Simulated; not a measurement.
# Charge state +1 of V_Sr-S_Cl in SrCl2 (Fm-3m), part 2 of 2

How does the lattice of SrCl2 (Fm-3m) respond to V_Sr-S_Cl at charge +1, and which states lie at the filling edge? The model is a cell of 54 host atoms with 1 site emptied and S put on another atom's site.

Plane-wave PAW DFT, PBEsol; relaxation and single points of a defect supercell at fixed charge in a uniform background.

So far: The starting structure; Relaxing the atoms, PBEsol.

### Step 2. Relaxing the atoms, PBEsol (continued)

Level of this step: plane-wave PAW DFT, PBEsol; relaxation of all atoms of a defect supercell at fixed charge in a uniform background.

The steps of the relaxation (22 of 26):

| step | energy less that of the first step (eV) | largest force component (eV/Å) |
| --- | --- | --- |
| 1 | 0.0000 | 0.6886 |
| 2 | -0.8545 | 0.4222 |
| 3 | -1.2469 | 0.3980 |
| 5 | -1.7489 | 0.8485 |
| 6 | -2.4316 | 1.7839 |
| 7 | -3.0019 | 0.2962 |
| 8 | -3.1626 | 0.2304 |
| 9 | -3.2071 | 0.3236 |
| 11 | -3.2981 | 0.1561 |
| 12 | -3.3341 | 0.3508 |
| 13 | -3.3574 | 0.1335 |
| 14 | -3.4087 | 0.2383 |
| 15 | -3.5059 | 0.3629 |
| 16 | -3.5935 | 0.3250 |
| 18 | -3.6537 | 0.1973 |
| 19 | -3.6605 | 0.2850 |
| 20 | -3.6810 | 0.1510 |
| 21 | -3.7188 | 0.2428 |
| 22 | -3.7636 | 0.3261 |
| 24 | -3.8286 | 0.1092 |
| 25 | -3.8253 | 0.0775 |
| 26 | -3.8361 | 0.0161 |

Relaxation step 25 was tried and not accepted.

The atoms that moved most (Å, from the sites as typed, ahead of the random displacement, the mean shift of all atoms taken out):

| atom | dx | dy | dz | length |
| --- | --- | --- | --- | --- |
| S5 | 1.464 | 1.675 | 1.680 | 2.788 |
| Cl18 | -1.364 | 0.288 | 0.319 | 1.430 |
| Sr16 | 0.022 | -0.313 | -0.317 | 0.446 |
| Cl43 | -0.316 | -0.011 | -0.012 | 0.316 |
| Cl33 | 0.295 | -0.051 | -0.053 | 0.304 |
| Cl32 | 0.029 | -0.191 | -0.193 | 0.273 |
| Cl36 | -0.053 | -0.195 | -0.113 | 0.232 |
| Cl15 | -0.036 | 0.199 | -0.105 | 0.228 |

The largest force component ends at 0.0161 eV/Å, within the tolerance of 0.02 eV/Å. The energy fell by 3.84 eV, counted from the randomly displaced start.

The atoms nearest to the centre after the run:

| atom | distance (Å) |
| --- | --- |
| S5 | 1.296 |
| Cl18 | 1.463 |
| Cl36 | 2.738 |
| Cl42 | 2.755 |
| Cl32 | 3.489 |
| Cl8 | 3.804 |
| Cl14 | 3.824 |
| Sr34 | 3.984 |
| Sr40 | 3.986 |

Among the atoms that came to bonding distance: Cl18–S5 2.04 Å (from 3.45).

### Step 3. Single point on the relaxed structure

Defect states can disperse in a cell of this size, so the energy is taken again at a 2×2×2 shifted mesh, on the relaxed structure. This run also reports how far each state near the gap is spread, and the spin density at the nuclei.

The sampling is now a 2×2×2 shifted mesh.

The input, qp1_M2.point/input.yaml:

```yaml
crystal:
  checkpoint: "../qp1_M2.relax.run"
  host: checkpoint
total_charge: 1
basis:
  ecutwfc: 420
  xc_grid: 2
hamiltonian:
  xc: pbesol
kpoints:
  mp_grid: { grid: [2, 2, 2], shift: [0.5, 0.5, 0.5] }
magnetization:
  spin_polarized: true
  initial_magnetization: 2
  spin_locking: { lock_magnetization: hard }
scf:
  occupations: { method: fermi_dirac, width: 0.01 }
  max_iter: 80
output:
  forces: true
  eigenvalues: true
  charged_corrections:
    epsilon: 3.02
    static_epsilon: 7.8
    defect_position: [0.4375, 0.291667, 0.625]
  eigenstates: { localisation: true }
  populations: true
  efg: {}
checkpoint:
  read: "../qp1_M2.relax.run"
  write: "../qp1_M2.point.run"
  compress: false
  write_wavefunctions: false
  write_every: 100000
```

Launch:

```
$ dft run input.yaml --threads 4 --pin off --max-ram 14131MiB --backend cpu --events-out ev --progress --plain --runs-dir out
```

Numbers of over 12 decimals in the logs are rounded to 6 here.

The program printed:

```text
[...]
crystal.checkpoint: the structure is that of <dir>, a `relax` run, at its step 26: its result, under pbesol at a charge of 1 e; 53 atoms read, 0 with a starting moment; crystal.structure_sha256 for this input is
Sr: output.efg is read without spin–orbit coupling, which moves field gradients at and beside such atoms by some per cent and up to a factor of two; PAW files take it under magnetization.noncollinear and magnetization.spin_orbit
[...]
Crystal: 53 atoms, lattice volume = 1483.219 Å³
Basis set: ecut = 420 eV, 29085 PW (Γ), exchange–correlation on 144×200×200 points (8 copies of the dense FFT grid, shifted against one another)
Bands: 264, of which v1, the nominal top of the filled ones, is band 210 counted from 1 (209 counted from 0)
Symmetry: 1 space group operations
[...]
k-points: 4 of 8 (time reversal used)
[...]
Stability of the state it starts from, as read at its close in the collinear treatment: not read negative (Ritz values of 1 − χ₀K, real part plus size of imaginary part, from 0.90 to 0.99, by its mixing steps under no symmetry); [...]
Starting moments: Σ|m| = 2 μB on 53 of 53 sites; this step starts from the density that it was given
[...]
iter 1 solved again at ethr=1.97e-7 eV; its pass at ethr=3.10e-3 eV (dr2=8.28e-4 eV) is discarded
[...]
SCF iter   4: F=-97510.632485 eV  HF=-97510.632485 eV  |F-HF|=1.01e-7  |Δ(HF+E_count)|=   4.97e-7  Δρ=8.93e-7 (↑8.24e-7 ↓8.93e-7)  dr2=7.89e-8  dr2_m=1.07e-9  M=2.000 μB ∫|m|=2.078 μB  ethr=2.38e-11  ⟨swp⟩=10.8  Hψ=10960  notcnv=0
SCF 1 converged in 4 iterations: F = -97510.632485 eV  dr2 = 7.89e-8
[...]
SCF converged after 4 iterations
Magnetization: 2.0000 μB (211.0000 up, 209.0000 down)
Absolute magnetization: 2.0758 μB (∫|ρ↑−ρ↓|, with the PAW one-centre terms)
[...]
Per-site moments (μB) at R_I (Å): [(0.000219348, 1.213352), (0.000194703, 1.211406), (0.0012168, 1.216243), [... 50 left out ...]
Free energy (F): -97510.632485 eV
[...]
Internal energy: -97510.632485 eV  (E = F + TS)
E sigma→0 (E₀):  -97510.632485 eV
Fermi energy:    4.101324 (↑ 5.037566, ↓ 3.744049) eV
[...]
--- Forces (eV/Å), atoms counted from 1 ---
  atom   1  Sr     0.00300887    -0.00345731    -0.00120861
  atom   2  Cl    -0.00015125    -0.00487148     0.00170968
  [... 2 atoms left out ...]
  atom   5  S      0.00559760    -0.00800994    -0.00806445
  [... 2 atoms left out ...]
  atom   8  Cl    -0.00021484    -0.00079449    -0.00253446
  [... 5 atoms left out ...]
  atom  14  Cl    -0.00443468     0.00147239    -0.00298841
  [... 1 atom left out ...]
  atom  16  Sr    -0.00372074    -0.00064471     0.00370063
  [... 1 atom left out ...]
  atom  18  Cl    -0.00528752     0.01704593     0.00842358
  [... 13 atoms left out ...]
  atom  32  Cl     0.00534702     0.00331910     0.00225083
  [... 1 atom left out ...]
  atom  34  Sr    -0.00488017    -0.00482960    -0.00090086
  [... 1 atom left out ...]
  atom  36  Cl     0.00120886     0.00489968     0.00028330
  [... 3 atoms left out ...]
  atom  40  Sr    -0.00287572    -0.00068105    -0.00798366
  [... 1 atom left out ...]
  atom  42  Cl     0.00069756     0.00332733     0.00138024
  [... 11 atoms left out ...]
  max |Σ_I F_I| component: 5.15e-5 eV/Å
--- PAW observables at the nuclei: V_zz in 10²¹ V/m², potentials from the cell's mean, atoms counted from 1 ---
  [... 8 lines on atoms farther from the defect left out ...]
  atom   5  S  V_zz =   +22.479893   η = 0.0616   by run symmetry: allowed
            electrostatic potential = -1627.887451 V   contact ρ = 19719.701029 e/Å³   contact ρ_s (e/Å³): all electrons +0.351817, valence +0.752666
  [... 4 lines on atoms farther from the defect left out ...]
  atom   8  Cl V_zz =    +0.924223   η = 0.6741   by run symmetry: allowed
[...]
atom  14  Cl V_zz =    +0.973691   η = 0.7907   by run symmetry: allowed
[...]
atom  16  Sr V_zz =    +4.559073   η = 0.0345   by run symmetry: allowed
[...]
atom  18  Cl V_zz =   +29.638361   η = 0.1350   by run symmetry: allowed
[...]
atom  32  Cl V_zz =    +5.312754   η = 0.0556   by run symmetry: allowed
[...]
atom  34  Sr V_zz =    +2.430696   η = 0.5185   by run symmetry: allowed
[...]
atom  36  Cl V_zz =    +6.414199   η = 0.3391   by run symmetry: allowed
[...]
atom  40  Sr V_zz =    +2.448705   η = 0.4984   by run symmetry: allowed
[...]
atom  42  Cl V_zz =    +6.323305   η = 0.3403   by run symmetry: allowed
[...]
--- Charged-cell corrections in eV (Makov–Payne, q = +1.000 e, ε = 3.020 of the electrons, 7.800 with the ions) ---
[...]
E_corr1          = +0.586238  (monopole, q²α_M/2εL)
  F Makov-Payne    = n/a  (the rows are of the electrons' constant alone; dft place-levels tells what screens the charge)
[...]
--- Band table (eV; the first three rows and the last of 8) ---
[...]
[... further k-points left out ...]
--- Löwdin populations: 53 sites ---
  site symbol       q [e]    m [muB]
     0     Sr      8.3568     0.0000
     1     Cl      7.7129     0.0002
  [... 2 atoms left out ...]
     4      S      5.5254     1.2714
  [... 2 atoms left out ...]
     7     Cl      7.6912     0.0448
  [... 5 atoms left out ...]
    13     Cl      7.6924     0.0430
  [... 1 atom left out ...]
    15     Sr      8.3470    -0.0002
  [... 1 atom left out ...]
    17     Cl      7.0803     0.1353
  [... 13 atoms left out ...]
    31     Cl      7.5811     0.0055
  [... 1 atom left out ...]
    33     Sr      8.3476    -0.0000
  [... 1 atom left out ...]
    35     Cl      7.5867     0.1857
  [... 3 atoms left out ...]
    39     Sr      8.3475    -0.0000
  [... 1 atom left out ...]
    41     Cl      7.5876     0.1845
  [... 11 atoms left out ...]
  spilling = 0.008618 (of n_electrons = 420.000000)
```

Run time: 1.9 min. Hardware: 4 threads of Intel Xeon Platinum 8488C (Sapphire Rapids), shared host; peak memory 7.3 GiB; 7 min of CPU time.

Under PBEsol at a 2×2×2 shifted mesh the largest force component on this structure is 0.02 eV/Å.

From eigenstates.tsv, first k-point; energies on the run's zero. The participation number counts the atoms that a state is spread over, of 53; bands count from 0.

| spin | band | energy (eV) | occupation | participation | largest share on | share |
| --- | --- | --- | --- | --- | --- | --- |
| down | 203 | 2.772 | 1.00 | 31.1 | Cl23 | 0.05 |
| down | 204 | 2.805 | 1.00 | 23.8 | Cl43 | 0.07 |
| down | 205 | 2.842 | 1.00 | 24.0 | Cl43 | 0.09 |
| down | 206 | 2.906 | 1.00 | 20.2 | Cl8 | 0.10 |
| down | 207 | 2.957 | 1.00 | 14.2 | Cl14 | 0.14 |
| down | 208 | 3.010 | 1.00 | 10.6 | Cl44 | 0.20 |
| down | 209 | 4.459 | 0.00 | 2.8 | S5 | 0.57 |
| down | 210 | 4.726 | 0.00 | 2.8 | S5 | 0.56 |
| down | 211 | 6.745 | 0.00 | 3.1 | S5 | 0.45 |
| down | 212 | 8.403 | 0.00 | 40.1 | Cl18 | 0.06 |
| down | 213 | 8.734 | 0.00 | 42.8 | Sr16 | 0.05 |
| up | 205 | 2.827 | 1.00 | 21.5 | Cl43 | 0.11 |
| up | 206 | 2.878 | 1.00 | 19.8 | Cl14 | 0.10 |
| up | 207 | 2.933 | 1.00 | 18.6 | Cl14 | 0.10 |
| up | 208 | 2.964 | 1.00 | 13.3 | Cl44 | 0.16 |
| up | 209 | 3.489 | 1.00 | 4.8 | S5 | 0.40 |
| up | 210 | 3.742 | 1.00 | 4.0 | S5 | 0.44 |
| up | 211 | 6.330 | 0.00 | 3.1 | S5 | 0.45 |
| up | 212 | 8.385 | 0.00 | 39.4 | Cl18 | 0.06 |
| up | 213 | 8.729 | 0.00 | 42.9 | Sr16 | 0.05 |
| up | 214 | 8.852 | 0.00 | 40.9 | Sr13 | 0.05 |
| up | 215 | 8.886 | 0.00 | 40.9 | Sr1 | 0.05 |

Under PBEsol at the first k-point of a 2×2×2 shifted mesh, the highest filled state is spin up, spread over 4 of 53 atoms, and the lowest empty one, 0.72 eV above it, is spin down, spread over 3 of 53 atoms.

Valence electrons by atom (Löwdin), nearest atoms first, with the excess over far atoms of the same element, which can also hold differences between inequivalent host sites (the log counts sites from 0):

| atom | distance from the centre (Å) | electrons | excess |
| --- | --- | --- | --- |
| S5 | 1.30 | 5.525 | - |
| Cl18 | 1.46 | 7.080 | -0.632 |
| Cl36 | 2.74 | 7.587 | -0.125 |
| Cl42 | 2.76 | 7.588 | -0.124 |
| Cl32 | 3.49 | 7.581 | -0.131 |
| Cl8 | 3.80 | 7.691 | -0.021 |
| Cl14 | 3.82 | 7.692 | -0.020 |
| Sr34 | 3.98 | 8.348 | -0.010 |

The largest moments in the atoms' spheres: S5 0.68, Cl36 0.16, Cl42 0.16, Cl18 0.08, Cl44 0.06, Cl8 0.04 μB.

Contact couplings A = (2/3) μ0 ge μB gN μN ρs / (2S h), for each element's most abundant magnetic isotope:

| atom | isotope | distance from the centre (Å) | contact spin density (e/Å³) | A (MHz) |
| --- | --- | --- | --- | --- |
| Cl36 | 35Cl | 2.74 | 0.679 | 22.1 |
| Cl42 | 35Cl | 2.76 | 0.673 | 21.9 |
| S5 | 33S | 1.30 | 0.352 | 9.0 |
| Cl44 | 35Cl | 4.39 | 0.203 | 6.6 |
| Cl8 | 35Cl | 3.80 | 0.110 | 3.6 |
| Cl14 | 35Cl | 3.82 | 0.102 | 3.3 |
| Cl32 | 35Cl | 3.49 | -0.0209 | -0.7 |
| Cl18 | 35Cl | 1.46 | 0.0184 | 0.6 |
| Cl26 | 35Cl | 5.16 | 0.0173 | 0.6 |
| Cl11 | 35Cl | 5.16 | 0.0172 | 0.6 |

### Step 4. Results

- charge: +1
- total moment: 2.00 μB, locked in the input
- energy gained in the first finished relaxation of this state as set up: 3.84 eV, from the randomly displaced start
- largest displacement from the ideal sites: 2.79 Å
- atoms nearest to the centre: S 1.30, Cl 1.46, Cl 2.74, Cl 2.76, Cl 3.49, Cl 3.80, Cl 3.82 Å
- highest filled state at the first k-point: spin up, spread over 4 of 53 atoms
- lowest empty state at the first k-point: 0.72 eV above it, spin down, spread over 3 of 53 atoms
- largest moment in an atom's sphere: 0.68 μB on S5
- largest contact hyperfine coupling: 22 MHz (35Cl, Cl36)

At charge +1 the cell relaxes by 3.84 eV from its start (a figure that depends in part on that start) in its first finished relaxation; after the last one (PBEsol) atoms stand up to 2.79 Å from the ideal sites; at the first k-point the highest filled state is spread over 4 of 53 atoms and the lowest empty one lies 0.72 eV above it. The energy fell by 3.836 eV from the randomly displaced start; against the sites as typed, S5 ends farthest off, by 2.79 Å, once the mean shift is taken out. Limits: PBEsol makes the gap too small and tends to spread out bound carriers.

[Logs are printed without paths, hosts, clocks, repeated set-up lines and the standing remarks that a program may print on its own settings, such as how far it seeks lower states.]

[Hosts, paths, dates, database ids (printed as entryN), source tags and the programs' standing remarks are cut or masked in the printed files.]

[A defect's name tells the site on which it was built; relaxed atoms can leave that site.]

[For some hosts the program warned that the k-mesh of the response run may be too coarse for force constants and the static dielectric constant; such warnings are not shown here.]
